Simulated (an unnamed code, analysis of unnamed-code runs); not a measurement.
**monolayer As2S3 with V_As (site 1)**

We look for the structure, spin, formation energy and gap states of neutral V_As (site 1) in monolayer As2S3. Model: a cell of 40 host atoms with 1 As taken out.

Method: plane-wave PAW DFT, PBE; supercells relaxed in a periodic cell with vacuum, the primitive cell and the final single points with the Coulomb interaction cut along the normal, in the unnamed code.

This is a report of a sequence of runs, with most program output left out.

**1. Starting point**

The cell holds 39 atoms: 15 As and 24 S. Cell: a = 18.182 Å, b = 11.845 Å, c = 32.000 Å, α = 90.0°, β = 90.0°, γ = 90.0°. It derives from As2S3 (As2S3 monolayer (from P-1)), repeated 2×2×1. Vacuum lies along c. Nearest the centre at fractional (0.499, 0.502, 0.524): S10 at 2.29 Å, S28 at 2.29 Å, S35 at 2.30 Å, S17 at 3.51 Å, As13 at 3.54 Å, As31 at 3.61 Å, As22 at 3.64 Å, S9 at 3.70 Å.

Coordinates:

```xyz
39
Lattice="18.1815 0.0139 0.0000 -0.0095 11.8451 0.0000 0.0000 0.0000 32.0000" Properties=species:S:1:pos:R:3
As   -0.0152    0.0201   16.7830
As    1.3605    2.9664   15.2051
As    5.9064    0.2335   15.2100
As    4.5261    3.1768   16.7860
S     3.5369    3.5163   14.7459
S     1.9553    0.9193   16.0146
S     6.4997    2.2796   16.0229
S     0.9372    3.9122   17.2502
S     5.4812    5.2079   17.2544
S     8.0772    5.6080   14.7456
As   -0.0199    5.9427   16.7830
As    1.3557    8.8889   15.2051
As    5.9017    6.1561   15.2100
As    4.5214    9.0994   16.7860
S     3.5321    9.4388   14.7459
S     1.9505    6.8418   16.0146
S     6.4949    8.2021   16.0229
S     0.9325    9.8348   17.2502
S     5.4765   11.1305   17.2544
S     8.0725   11.5306   14.7456
As    9.0756    0.0271   16.7830
As   10.4512    2.9733   15.2051
As   14.9972    0.2405   15.2100
As   13.6169    3.1838   16.7860
S    12.6276    3.5233   14.7459
S    11.0460    0.9262   16.0146
S    15.5904    2.2866   16.0229
S    10.0280    3.9192   17.2502
S    14.5720    5.2149   17.2544
S    17.1680    5.6150   14.7456
As   10.4465    8.8959   15.2051
As   14.9924    6.1630   15.2100
As   13.6122    9.1064   16.7860
S    12.6229    9.4458   14.7459
S    11.0413    6.8488   16.0146
S    15.5857    8.2091   16.0229
S    10.0232    9.8418   17.2502
S    14.5672   11.1375   17.2544
S    17.1633   11.5376   14.7456
```

The cell's shortest repeat is 11.8 Å.

**2. The perfect sheet**

One layer is cut from the bulk crystal and relaxed, atoms and in-plane cell, with the Coulomb interaction cut along the normal so that the layer doesn't feel its images.

cell/input.yaml

```yaml
crystal:
  lattice:
    - [8.956946, 0.0, 0.0]
    - [-0.00913, 5.814314, 0.0]
    - [0.0, 0.0, 26.493722]
  atoms:
    - { symbol: As, position: [0.0, 0.0, 0.5291524] }
    - { symbol: As, position: [0.150716, 0.4933482, 0.468796] }
    - { symbol: As, position: [0.6483166, 0.0479444, 0.4701356] }
    - { symbol: As, position: [0.4992306, 0.53913, 0.5306686] }
    - { symbol: S, position: [0.391134, 0.5932938, 0.453635] }
    - { symbol: S, position: [0.2185953, 0.146284, 0.4992604] }
    - { symbol: S, position: [0.7186971, 0.391284, 0.5020785] }
    - { symbol: S, position: [0.0988266, 0.6490728, 0.5457692] }
    - { symbol: S, position: [0.5991646, 0.8898466, 0.5470625] }
    - { symbol: S, position: [0.8870149, 0.9455365, 0.4529375] }
  periodic: [true, true, false]
basis:
  ecutwfc: 420
  xc_grid: 2
hamiltonian:
  xc: pbe
kpoints:
  mp_grid: { grid: [4, 6, 1] }
scf:
  occupations: { method: fermi_dirac, width: 0.02 }
  max_iter: 80
relax:
  f_tol: 0.005
  max_steps: 60
  cell: {}
output:
  forces: true
checkpoint:
  write: "../cell.run"
  compress: false
  write_wavefunctions: false
  write_every: 100000
```

Launch:

```bash
$ dft run input.yaml --threads 4 --pin off --max-ram 9420MiB --backend cpu --events-out ev --progress --plain --runs-dir out
```

Elapsed: 3.6 min, on 4 threads of Arm Neoverse V1, shared host; peak memory 2.5 GiB.

The in-plane vectors went from 8.957 and 5.814 Å, as in the bulk, to 9.091 and 5.923 Å; the layer is 2.51 Å thick between its outer atoms.

**3. Does the sheet stay flat and symmetric?**

The defect-free supercell is relaxed from atoms displaced by 0.08 Å at random. A buckling or a charge-density wave of the sheet itself would otherwise be counted to the defect.

pristine.relax/input.yaml

```yaml
crystal:
  lattice:
    - [18.1815384758, 0.013945203, 0.0]
    - [-0.0094804253, 11.8451069063, 0.0]
    - [0.0, 0.0, 15.0]
  atoms:
    - { symbol: As, position: [-0.0008324678, 0.0016992224, 0.5522005963] }
    - { symbol: As, position: [0.0749580897, 0.2503400819, 0.4470042945] }
    - { symbol: As, position: [0.324867479, 0.0193313869, 0.4473334293] }
    - { symbol: As, position: [0.2490809438, 0.2679059094, 0.5523974026] }
[... 30 atom lines left out ...]
    - { symbol: S, position: [0.694684518, 0.7966262827, 0.4163942231] }
    - { symbol: S, position: [0.6075815473, 0.577479788, 0.5009721933] }
    - { symbol: S, position: [0.8575867567, 0.6920285082, 0.5015234998] }
    - { symbol: S, position: [0.5517184894, 0.8302209923, 0.5833490661] }
    - { symbol: S, position: [0.8017007439, 0.9393138641, 0.5836255156] }
    - { symbol: S, position: [0.9445017499, 0.9729241142, 0.4163744844] }
basis:
  ecutwfc: 420
  xc_grid: 2
hamiltonian:
  xc: pbe
kpoints:
  mp_grid: { grid: [1, 1, 1] }
scf:
  occupations: { method: fermi_dirac, width: 0.01 }
  max_iter: 80
output:
  forces: true
relax:
  f_tol: 0.015
  max_steps: 100
  random_displacement: { amplitude: 0.08, seed: 192 }
```

Wall time 80 s (4 threads); peak memory 2.6 GiB; 5.2 min of CPU time.

At the zone centre alone the symmetric supercell lies within 6 meV an atom of the primitive cell's dense mesh.

It ends 0.006 eV below the symmetric cell, so the symmetric sheet is kept as the host.

**4. Band edges against the vacuum level**

With the interaction cut along the normal, the potential far from the sheet is the zero of energy, so band edges and defect states of different cells share one scale, as long as a cell has no dipole along the normal.

host/input.yaml

```yaml
crystal:
  lattice:
    - [9.0907692379, 0.0069726015, 0.0]
    - [-0.0047402126, 5.9225534531, 0.0]
    - [0.0, 0.0, 32.0]
  atoms:
    - { symbol: As, position: [-0.0016649355, 0.0033984448, 0.5244690295] }
    - { symbol: As, position: [0.1499161793, 0.5006801638, 0.4751582631] }
    - { symbol: As, position: [0.6497349581, 0.0386627739, 0.475312545] }
    - { symbol: As, position: [0.4981618876, 0.5358118188, 0.5245612825] }
    - { symbol: S, position: [0.3893690361, 0.5932525653, 0.4608097921] }
    - { symbol: S, position: [0.2151630946, 0.154959576, 0.5004557156] }
    - { symbol: S, position: [0.7151735135, 0.3840570163, 0.5007141405] }
    - { symbol: S, position: [0.1034369788, 0.6604419847, 0.5390698747] }
    - { symbol: S, position: [0.6034014877, 0.8786277282, 0.5391994604] }
    - { symbol: S, position: [0.8890034998, 0.9458482283, 0.4608005396] }
  periodic: [true, true, false]
basis:
  ecutwfc: 420
  xc_grid: 2
hamiltonian:
  xc: pbe
kpoints:
  mp_grid: { grid: [2, 2, 1] }
  band_path: { path: [VBM, CBM], npoints: 1 }
scf:
  occupations: { method: fixed }
  max_iter: 80
output:
  forces: true
  eigenvalues: true
  write_potential: true
  volumetric_format: npy
```

Run time: 2.9 min. Hardware: 4 threads; peak memory 3.1 GiB.

The band edges were searched for over the zone, on the density of this mesh. The valence top lies 5.77 eV and the conduction bottom 3.48 eV below the vacuum level: a gap of 2.29 eV.

**5. Relaxing the neutral defect**

Atoms start from random displacements, so no symmetry is imposed. The relaxation runs in a plain periodic cell, 17 Å high against 32 Å with the cut-off, with 14 Å between the perfect sheet and its image; that is cheaper, but a defect with a dipole feels the field of its images there. The electron count is odd, and the moment is held at 1 μB.

q0_M1.relax/input.yaml

```yaml
crystal:
  lattice:
    - [18.18153848, 0.0139452, 0.0]
    - [-0.00948043, 11.84510691, 0.0]
    - [0.0, 0.0, 17.0]
  atoms:
    - { symbol: As, position: [-0.00083247, 0.00169922, 0.54605935] }
    - { symbol: As, position: [0.07495809, 0.25034008, 0.45323908] }
    - { symbol: As, position: [0.32486748, 0.01933139, 0.4535295] }
    - { symbol: As, position: [0.24908094, 0.26790591, 0.546233] }
    - { symbol: S, position: [0.19468452, 0.29662628, 0.4262302] }
    - { symbol: S, position: [0.10758155, 0.07747979, 0.50085782] }
    - { symbol: S, position: [0.35758676, 0.19202851, 0.50134426] }
    - { symbol: S, position: [0.05171849, 0.33022099, 0.57354329] }
[... 27 atom lines left out ...]
    - { symbol: S, position: [0.85758676, 0.69202851, 0.50134426] }
    - { symbol: S, position: [0.55171849, 0.83022099, 0.57354329] }
    - { symbol: S, position: [0.80170074, 0.93931386, 0.57378722] }
    - { symbol: S, position: [0.94450175, 0.97292411, 0.42621278] }
basis:
  ecutwfc: 420
  xc_grid: 2
hamiltonian:
  xc: pbe
kpoints:
  mp_grid: { grid: [1, 1, 1] }
magnetization:
  spin_polarized: true
  initial_magnetization: 1
  spin_locking: { lock_magnetization: hard }
scf:
  occupations: { method: fixed }
  max_iter: 80
output:
  forces: true
relax:
  f_tol: 0.03
  max_steps: 80
  random_displacement: { amplitude: 0.05, seed: 142 }
```

Elapsed: 18 min, on 4 threads; peak memory 4.5 GiB; 72 min of CPU time.

In the next tables energies count from the displaced start, and moves from the positions in the input.

The steps of the relaxation (22 of 24):

```csv
step,energy less that of the first step (eV),largest force component (eV/Å)
1,0.0000,1.0421
2,-0.6106,0.6728
3,-1.0081,0.8875
4,-1.4765,1.5782
5,-1.9511,0.7951
6,-2.1501,0.2956
8,-2.3251,0.2842
9,-2.3892,0.1744
10,-2.4383,0.2105
11,-2.4722,0.1925
12,-2.5009,0.2111
13,-2.5060,0.2612
14,-2.5159,0.1715
15,-2.4922,0.4640
16,-2.5410,0.0880
17,-2.5388,0.1546
19,-2.5438,0.0110
20,-2.5451,0.0444
21,-2.5458,0.0684
22,-2.5468,0.0664
23,-2.5481,0.0377
24,-2.5485,0.0237
```

Relaxation steps 15, 17, 18 were tried and not accepted.

The atoms that moved most (Å, from the sites as typed, ahead of the random displacement, the mean shift of all atoms taken out):

```csv
atom,dx,dy,dz,length
S35,-1.225,0.107,0.618,1.377
S26,0.144,-0.335,-1.100,1.159
S28,0.000,-0.473,-1.051,1.152
As22,0.303,-0.220,-0.993,1.062
S10,0.704,0.168,0.590,0.934
S25,0.349,-0.120,-0.596,0.701
As21,0.377,0.418,-0.398,0.690
S7,-0.053,0.114,0.623,0.635
```

Final coordinates:

```xyz
39
Lattice="18.1815 0.0139 0.0000 -0.0095 11.8451 0.0000 0.0000 0.0000 17.0000" Properties=species:S:1:pos:R:3
As    0.0670    0.1467    9.4369
As    1.4568    3.0646    7.7544
As    5.8079    0.4784    8.0624
As    4.4628    3.4598    9.5989
S     3.6659    3.6499    7.4674
S     2.0149    0.9979    8.5644
S     6.4424    2.4015    9.1461
S     0.8388    3.9380    9.7743
S     5.5256    5.4845    9.9726
S     8.7768    5.7836    7.8359
As   -0.1771    5.9424    9.2552
As    1.4018    8.9814    7.9294
As    6.3632    6.1088    7.9576
As    4.7205    9.0121    9.3943
S     3.6010    9.4072    7.4351
S     1.8495    6.8820    8.7372
S     6.6947    8.2820    8.4471
S     1.0213    9.9694    9.9569
S     5.5979   11.0539    9.9632
S     7.8836   11.8691    7.2368
As    9.4482    0.4531    8.8854
As   10.7498    2.7615    6.7119
As   14.9539    0.1412    7.8601
As   13.3415    3.2057    8.8886
S    12.9717    3.4110    6.6503
S    11.1852    0.5991    7.4149
S    15.3816    2.1429    8.8769
S    10.0238    3.4538    8.6999
S    14.3205    5.2296    9.4230
S    17.1926    5.5419    7.1513
As   10.1424    8.9060    7.8609
As   14.9823    6.1083    7.4122
As   13.5952    8.7872    9.3129
S    12.3857    8.8924    7.3650
S     9.8112    6.9640    9.1332
S    15.5226    8.1636    8.2574
S     9.9740   10.1856    9.7105
S    14.3621   10.8993    9.7932
S    17.1685   11.5501    7.4657
```

Neighbours of the ideal centre at the end:

```csv
atom,distance (Å)
S35,1.265
S10,1.486
S28,2.734
As13,3.019
S17,3.433
As31,3.451
S9,3.642
S37,4.352
```

Among the atoms that came to bonding distance: S10–S35 2.04 Å (from 3.45).

With the common shift of the atoms taken out, the largest displacement is 1.38 Å, and the sheet with its defect is 0.81 Å thicker than the perfect one.

**6. Energies and states on the vacuum scale**

Single points with the cut-off give energies without the images along the normal, and levels against the vacuum; the images in the plane remain.

The cell differs from the one that the last finished run ended in (c 17.000 → 32.000 Å).

q0_M1.point.pbe/input.yaml

```yaml
crystal:
  lattice:
    - [18.18153848, 0.0139452, 0.0]
    - [-0.00948043, 11.84510691, 0.0]
    - [0.0, 0.0, 32.0]
  atoms:
    - { symbol: As, position: [0.0036935, 0.01238277, 0.5292791] }
    - { symbol: As, position: [0.08026167, 0.25862744, 0.47670144] }
[... 7 atom lines left out ...]
    - { symbol: S, position: [0.48298613, 0.48770019, 0.47924704] }
[... 2 atom lines left out ...]
    - { symbol: As, position: [0.35025134, 0.51531424, 0.48304937] }
[... 3 atom lines left out ...]
    - { symbol: S, position: [0.36857789, 0.69875603, 0.49834665] }
[... 10 atom lines left out ...]
    - { symbol: S, position: [0.55146685, 0.29093001, 0.50624607] }
[... 2 atom lines left out ...]
    - { symbol: As, position: [0.5582303, 0.75121846, 0.48002933] }
[... 3 atom lines left out ...]
    - { symbol: S, position: [0.53992811, 0.58728507, 0.51978602] }
[... 3 atom lines left out ...]
    - { symbol: S, position: [0.94479193, 0.97398201, 0.46767697] }
  periodic: [true, true, false]
basis:
  ecutwfc: 420
  xc_grid: 2
hamiltonian:
  xc: pbe
kpoints:
  mp_grid: { grid: [1, 1, 1] }
magnetization:
  spin_polarized: true
  initial_magnetization: 1
  spin_locking: { lock_magnetization: hard }
scf:
  occupations: { method: fixed }
  max_iter: 80
output:
  forces: true
  eigenvalues: true
  eigenstates: { localisation: true }
  populations: true
  band_densities: [{ bands: [v1, v1] }, { bands: [c1, c1] }]
  write_density: true
  write_potential: true
  volumetric_format: npy
checkpoint:
  write: "../q0_M1.point.pbe.run"
  compress: false
  write_wavefunctions: false
  write_every: 100000
```

It took 3.3 min on 4 threads; peak memory 8.1 GiB; 13 min of CPU time.

With the cut-off the largest force on the relaxed structure is 0.030 eV/Å, so the structure stays at rest.

States next to the filling edge at the first k-point, on the run's own zero (eigenstates.tsv). The participation number counts the atoms that a state is spread over, of 39; bands count from 0.

```csv
spin,band,energy (eV),occupation,participation,largest share on,share
down,178,-6.117,1.00,15.5,S35,0.13
down,179,-6.099,1.00,15.5,S26,0.15
down,180,-6.098,1.00,20.3,S16,0.10
down,181,-6.010,1.00,17.0,S16,0.14
down,182,-5.914,1.00,21.6,S16,0.09
down,183,-5.894,1.00,9.5,S27,0.26
down,184,-4.990,0.00,4.3,S28,0.42
down,185,-3.501,0.00,13.1,As13,0.18
down,186,-3.401,0.00,25.1,As2,0.06
down,187,-3.273,0.00,24.2,As33,0.10
down,188,-3.220,0.00,21.3,As4,0.09
up,179,-6.117,1.00,19.4,S26,0.12
up,180,-6.113,1.00,19.9,S7,0.12
up,181,-6.023,1.00,15.6,S16,0.15
up,182,-5.939,1.00,10.9,S27,0.25
up,183,-5.922,1.00,20.5,S16,0.10
up,184,-5.561,1.00,5.7,S28,0.33
up,185,-3.572,0.00,10.0,As13,0.21
up,186,-3.409,0.00,24.8,As2,0.06
up,187,-3.285,0.00,24.3,As33,0.10
up,188,-3.240,0.00,21.9,As4,0.08
up,189,-3.216,0.00,27.0,As11,0.08
```

Under PBE at the zone centre alone, the highest filled state is spin up, spread over 6 of 39 atoms, and the lowest empty one, 0.57 eV above it, is spin down, spread over 4 of 39 atoms.

Valence electrons by atom (Löwdin), nearest atoms first, with the excess over far atoms of the same element, which can also hold differences between inequivalent host sites (the log counts sites from 0):

```csv
atom,distance from the centre (Å),electrons,excess
S35,1.26,6.016,-0.196
S10,1.49,5.944,-0.268
S28,2.73,6.218,0.006
As13,3.02,14.570,0.042
S17,3.43,6.171,-0.041
As31,3.45,14.549,0.021
S9,3.64,6.185,-0.027
S37,4.35,6.222,0.010
```

The largest moments in the atoms' spheres: S28 0.31, S10 0.13, S26 0.04, As13 0.02, S20 0.01, S37 0.01 μB.

(Continued in part 2 of 2.)

[Logs are printed without paths, hosts, clocks, repeated set-up lines and the standing remarks that a program may print on its own settings, such as how far it seeks lower states.]

[Hosts, paths, dates, database ids (printed as entryN), source tags and the programs' standing remarks are cut or masked in the printed files.]

[Maps of the electrostatic potential energy from the unnamed code leave out the sawtooth potential of an applied field or a dipole correction, so their vacuum need not be flat.]
